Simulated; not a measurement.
# BP (F-43m): F_P, q = +2, part 2 of 2

How does the lattice of BP (F-43m) respond to F_P at charge +2, and which states lie at the filling edge? The model is a cell of 54 host atoms with 1 P taken out and 1 F put in.

Plane-wave PAW DFT, r2SCAN; relaxation and single points of a defect supercell at fixed charge in a uniform background.

So far. Step 2 (Relaxation, r2SCAN): Among the atoms that came to bonding distance: B17–F10 1.44 Å (from 1.96).

## Step 3: Single point

Level of this step: plane-wave PAW DFT, r2SCAN; single point of a charged defect supercell on the structure relaxed with r2SCAN; PAW set soft_1.

This run also reports how far each state near the gap is spread, and the spin density at the nuclei.

qp2_M2.point/input.yaml reads:

```yaml
crystal:
  checkpoint: "../qp2_M2.relax.run"
  host: checkpoint
total_charge: 2
basis:
  ecutwfc: 500
  xc_grid: 2
hamiltonian:
  xc: r2scan
  pseudopotentials: { kind: paw, paw: { folder: soft_1 } }
kpoints:
  mp_grid: { grid: [2, 2, 2], shift: [0.5, 0.5, 0.5] }
magnetization:
  spin_polarized: true
  initial_magnetization: 2
  spin_locking: { lock_magnetization: hard }
scf:
  occupations: { method: fixed }
  max_iter: 80
output:
  forces: true
  eigenvalues: true
  charged_corrections:
    epsilon: 9.31
    static_epsilon: 9.42
    defect_position: [0.25, 0.583333, 0.583333]
  eigenstates: { localisation: true }
  populations: true
  efg: {}
checkpoint:
  read: "../qp2_M2.relax.run"
  write: "../qp2_M2.point.run"
  compress: false
  write_wavefunctions: false
  write_every: 100000
```

The run is started by

```bash
dft run input.yaml --threads 4 --pin off --max-ram 7536MiB --backend cpu --events-out ev --progress --plain --runs-dir out
```

Numbers of over 12 decimals in the logs are rounded to 6 here.

What it wrote:

```text
[...]
crystal.checkpoint: the structure is that of <dir>, a `relax` run, at its step 9: its result, under r2scan at a charge of 2 e; 54 atoms read, 0 with a starting moment; crystal.structure_sha256 for this input is
[...]
Crystal: 54 atoms, lattice volume = 630.129 Å³
Basis set: ecut = 500 eV, 16049 PW (Γ), exchange–correlation on 144×144×144 points (8 copies of the dense FFT grid, shifted against one another)
Bands: 163, of which v1, the nominal top of the filled ones, is band 108 counted from 1 (107 counted from 0)
Symmetry: 1 space group operations
[...]
k-points: 4 of 8 (time reversal used)
[...]
Stability of the state it starts from, as read at its close in the collinear treatment: not read, because the mixer in use, unlike msr1, does not test its closes by its own steps (another_mixer); its run was given moments
Starting moments: Σ|m| = 2 μB on 54 of 54 sites; this step starts from the density that it was given
[...]
SCF iter   1: F=—  HF=-24814.549599 eV  |F-HF|=—  |Δ(HF+E_count)|=         —  Δρ=2.57e-7 (↑2.57e-7 ↓2.27e-7)  dr2=1.54e-9  dr2_τ=1.09e-11  dr2_m=2.92e-11  M=2.000 μB ∫|m|=2.138 μB  β_m=1.20  ethr=2.25e-12  ⟨swp⟩=3.9  Hψ=3079  notcnv=0
[...]
SCF iter   2: F=-24814.549599 eV  HF=-24814.549599 eV  |F-HF|=1.27e-10  |Δ(HF+E_count)|=  1.71e-10  Δρ=1.87e-7 (↑1.87e-7 ↓1.70e-7)  dr2=1.00e-9  dr2_τ=4.86e-12  dr2_m=3.48e-12  M=2.000 μB ∫|m|=2.138 μB  ethr=1.00e-12  ⟨swp⟩=2.0  Hψ=1751  notcnv=0
SCF 1 converged in 2 iterations: F = -24814.549599 eV  dr2 = 1.00e-9
[...]
this state was not tested for a lower state beside it, because the mixer in use, unlike msr1, does not test its closes by its own steps (another_mixer; see scf.mixing.algorithm and scf.lower_state_search)
SCF converged after 2 iterations
Magnetization: 2.0000 μB (109.0000 up, 107.0000 down)
Absolute magnetization: 2.1415 μB (∫|ρ↑−ρ↓|, with the PAW one-centre terms)
[...]
Per-site moments (μB) at R_I (Å): [(0.017641, 0.805692), (0.00643101, 0.808268), (0.020237, 0.804604), [... 51 left out ...]
Free energy (F): -24814.549599 eV
[...]
Internal energy: -24814.549599 eV  (E = F + TS)
E sigma→0 (E₀):  -24814.549599 eV
Fermi energy:    8.932449 (↑ 9.265984, ↓ 8.598915) eV
[...]
--- Forces (eV/Å), atoms counted from 1 ---
  atom   1  B     -0.00347125     0.00362459     0.00254892
  atom   2  P      0.00766971    -0.00172788    -0.00480163
  [... 1 atom left out ...]
  atom   4  P      0.00488299    -0.00599999    -0.00588206
  [... 3 atoms left out ...]
  atom   8  P      0.00438755    -0.00361811    -0.01182407
  [... 1 atom left out ...]
  atom  10  F      0.00077556    -0.00227312     0.00751166
  [... 3 atoms left out ...]
  atom  14  P      0.01129540    -0.00506253    -0.00284134
  [... 1 atom left out ...]
  atom  16  P      0.00661053    -0.00610031    -0.00750106
  atom  17  B     -0.00767215    -0.00826504     0.00209386
  [... 11 atoms left out ...]
  atom  29  B     -0.00612659     0.00575500     0.00321893
  [... 3 atoms left out ...]
  atom  33  B     -0.01623221    -0.01677063     0.01420151
  [... 1 atom left out ...]
  atom  35  B     -0.00621759     0.00635396     0.00556107
  [... 16 atoms left out ...]
  atom  52  P      0.01155776    -0.00616168    -0.00305104
  [... 2 atoms left out ...]
  max |Σ_I F_I| component: 1.63e-3 eV/Å
--- PAW observables at the nuclei: V_zz in 10²¹ V/m², potentials from the cell's mean, atoms counted from 1 ---
  [... 6 lines on atoms farther from the defect left out ...]
  atom   4  P  V_zz =    +0.806096   η = 0.3596   by run symmetry: allowed
            electrostatic potential = -1494.741339 V   contact ρ = 16083.889298 e/Å³   contact ρ_s (e/Å³): all electrons -0.080414, valence -0.070545
  [... 6 lines on atoms farther from the defect left out ...]
  atom   8  P  V_zz =    +0.810687   η = 0.3821   by run symmetry: allowed
[...]
atom  10  F  V_zz =   +15.065149   η = 0.0586   by run symmetry: allowed
[...]
atom  14  P  V_zz =    +0.966563   η = 0.4767   by run symmetry: allowed
[...]
atom  16  P  V_zz =    +0.646349   η = 0.6001   by run symmetry: allowed
[...]
atom  17  B  V_zz =    +1.030131   η = 0.2400   by run symmetry: allowed
[...]
atom  29  B  V_zz =    +3.074368   η = 0.0281   by run symmetry: allowed
[...]
atom  33  B  V_zz =    +3.045566   η = 0.0280   by run symmetry: allowed
[...]
atom  35  B  V_zz =    +2.620078   η = 0.0286   by run symmetry: allowed
[...]
atom  52  P  V_zz =    +0.864555   η = 0.9433   by run symmetry: allowed
[...]
--- Charged-cell corrections in eV (Makov–Payne, q = +2.000 e, ε = 9.310 of the electrons, 9.420 with the ions) ---
[...]
E_corr1          = +1.042146  (monopole, q²α_M/2εL)
  F Makov-Payne    = n/a  (the rows are of the electrons' constant alone; dft place-levels tells what screens the charge)
[...]
--- Band table (eV; the first three rows and the last of 8) ---
[...]
[... further k-points left out ...]
--- Löwdin populations: 54 sites ---
  site symbol       q [e]    m [muB]
     0      B      3.6059     0.0282
     1      P      4.2691     0.0092
  [... 1 atom left out ...]
     3      P      4.2529    -0.0045
  [... 3 atoms left out ...]
     7      P      4.2532    -0.0048
  [... 1 atom left out ...]
     9      F      7.2983     0.0281
  [... 3 atoms left out ...]
    13      P      4.2540    -0.0058
  [... 1 atom left out ...]
    15      P      4.2503    -0.0103
    16      B      3.1360     0.0470
  [... 11 atoms left out ...]
    28      B      3.3400     0.2667
  [... 3 atoms left out ...]
    32      B      3.3425     0.2723
  [... 1 atom left out ...]
    34      B      3.3797     0.3626
  [... 16 atoms left out ...]
    51      P      4.2943     0.0219
  [... 2 atoms left out ...]
  spilling = 0.008428 (of n_electrons = 216.000000)
```

It took 60 s on 4 threads of Arm Neoverse V1, shared host; peak memory 3 GiB.

From eigenstates.tsv, first k-point; energies on the run's zero. The participation number counts the atoms that a state is spread over, of 54; bands count from 0.

```csv
spin,band,energy (eV),occupation,participation,largest share on,share
down,101,7.399,1.00,39.5,B43,0.05
down,102,7.530,1.00,45.4,P52,0.03
down,103,7.732,1.00,49.5,B53,0.03
down,104,7.829,1.00,46.6,B7,0.03
down,105,7.832,1.00,47.8,B9,0.03
down,106,8.599,1.00,48.0,B21,0.03
down,107,8.690,0.00,47.8,B9,0.03
down,108,9.407,0.00,14.4,B29,0.15
down,109,10.742,0.00,19.1,B35,0.19
down,110,10.808,0.00,34.1,B33,0.09
down,111,10.976,0.00,51.7,P36,0.03
up,103,7.666,1.00,49.4,B53,0.03
up,104,7.732,1.00,46.2,B7,0.03
up,105,7.784,1.00,46.6,B9,0.03
up,106,8.458,1.00,39.9,B33,0.06
up,107,8.558,1.00,47.3,B9,0.03
up,108,8.794,1.00,19.6,B35,0.13
up,109,10.089,0.00,8.8,B35,0.30
up,110,10.368,0.00,10.7,B29,0.21
up,111,10.947,0.00,51.6,P36,0.03
up,112,11.001,0.00,48.2,B29,0.04
up,113,11.061,0.00,48.9,B35,0.04
```

Under r2SCAN at the first k-point of a 2×2×2 shifted mesh, the highest filled state is spin up, spread over 20 of 54 atoms, and the lowest empty one, 0.10 eV below it, is spin down, spread over 48 of 54 atoms.

Valence electrons by atom (Löwdin), nearest atoms first, with the excess over far atoms of the same element, which can also hold differences between inequivalent host sites (the log counts sites from 0):

```csv
atom,distance from the centre (Å),electrons,excess
F10,0.53,7.298,-
B17,1.96,3.136,-0.459
B35,2.26,3.380,-0.216
B33,2.26,3.342,-0.253
B29,2.27,3.340,-0.256
P8,3.21,4.253,-0.012
P4,3.21,4.253,-0.013
P52,3.21,4.294,0.029
```

The largest moments in the atoms' spheres: B35 0.14, B33 0.10, B29 0.10, F10 0.03, B9 0.02, B15 0.02 μB.

Contact couplings A = (2/3) μ0 ge μB gN μN ρs / (2S h), for each element's most abundant magnetic isotope:

```csv
atom,isotope,distance from the centre (Å),contact spin density (e/Å³),A (MHz)
F10,19F,0.53,1.69,527.0
B35,11B,2.26,0.351,37.3
B33,11B,2.26,0.298,31.6
B29,11B,2.27,0.291,30.9
P28,31P,3.22,-0.134,-17.9
P12,31P,3.21,-0.124,-16.6
P16,31P,3.21,-0.123,-16.6
B31,11B,4.94,0.143,15.2
B23,11B,4.94,0.142,15.1
B19,11B,4.95,0.120,12.8
```

From the caveats of place-levels on the r2SCAN run of this state at a 2×2×2 shifted mesh, each cut to its opening words:

- charge +2 (2 μB): it parts from the run at its places by a charge that spreads by about 2.1 Å along one vector (1.4 Å or more is wide), by its potential at epsilon 9.31, taken [...]
- charge +2 (2 μB): its alignment with the host at atomic sites is doubtful: the mean over the far sites moves by -0.0703 eV from their farther parts to their nearer, more than [...]
- charge +2 (2 μB): its moments are held at its close (magnetization.spin_locking), by a field of 0.466 eV a Bohr magneton, and its energy and levels are of the state that this [...]
- charge +2 (2 μB): filled levels lie above empty ones at the fixed electron count
- charge +2 (2 μB): flagged: stability check not made

## Step 4: Results

* charge: +2
* total moment: 2.00 μB, locked in the input
* energy over the lowest state of this charge, uncorrected: 0.82 eV
* energy gained in the first finished relaxation of this state as set up: 2.48 eV, from the randomly displaced start
* largest displacement from the ideal sites: 0.52 Å
* neighbours of F10: B 1.44, B 2.48, B 2.48, B 2.51, P 2.79, P 2.81, P 2.81 Å
* move of F10 off its site: 0.52 Å
* highest filled state at the first k-point: spin up, spread over 20 of 54 atoms
* lowest empty state at the first k-point: 0.10 eV below it, spin down, spread over 48 of 54 atoms

**Reading.** At charge +2 the cell relaxes by 2.48 eV from its start (a figure that depends in part on that start) in its first finished relaxation; after the last one (r2SCAN) atoms stand up to 0.52 Å from the ideal sites; at the first k-point the highest filled state is spread over 20 of 54 atoms and the lowest empty one lies 0.10 eV below it. place-levels (r2SCAN) holds charge +2 at 0 μB (lowest) and 2 μB (0.67 eV over the lowest), and puts (+2/+1) at -0.15 eV (with band filling) above the valence top, with a gap of 1.41 eV. Another run of this charge, with another spin or start, lies 0.82 eV lower under r2SCAN at a 2×2×2 shifted mesh, so this is not the ground state. The energy fell by 2.475 eV from the randomly displaced start; against the sites as typed, F10 ends farthest off, by 0.52 Å, once the mean shift is taken out. Under r2SCAN the spin or a carrier reads as spread out; as far as it is, those hyperfine couplings shrink as the cell grows and aren't those of a centre alone. Keep in mind: r2SCAN makes the gap too small and tends to spread out bound carriers.

[Logs are printed without paths, hosts, clocks, repeated set-up lines and the standing remarks that a program may print on its own settings, such as how far it seeks lower states.]

[Hosts, paths, dates, database ids (printed as entryN), source tags and the programs' standing remarks are cut or masked in the printed files.]

[A defect's name tells the site on which it was built; relaxed atoms can leave that site.]

[For some hosts the program warned that the k-mesh of the response run may be too coarse for force constants and the static dielectric constant; such warnings are not shown here.]
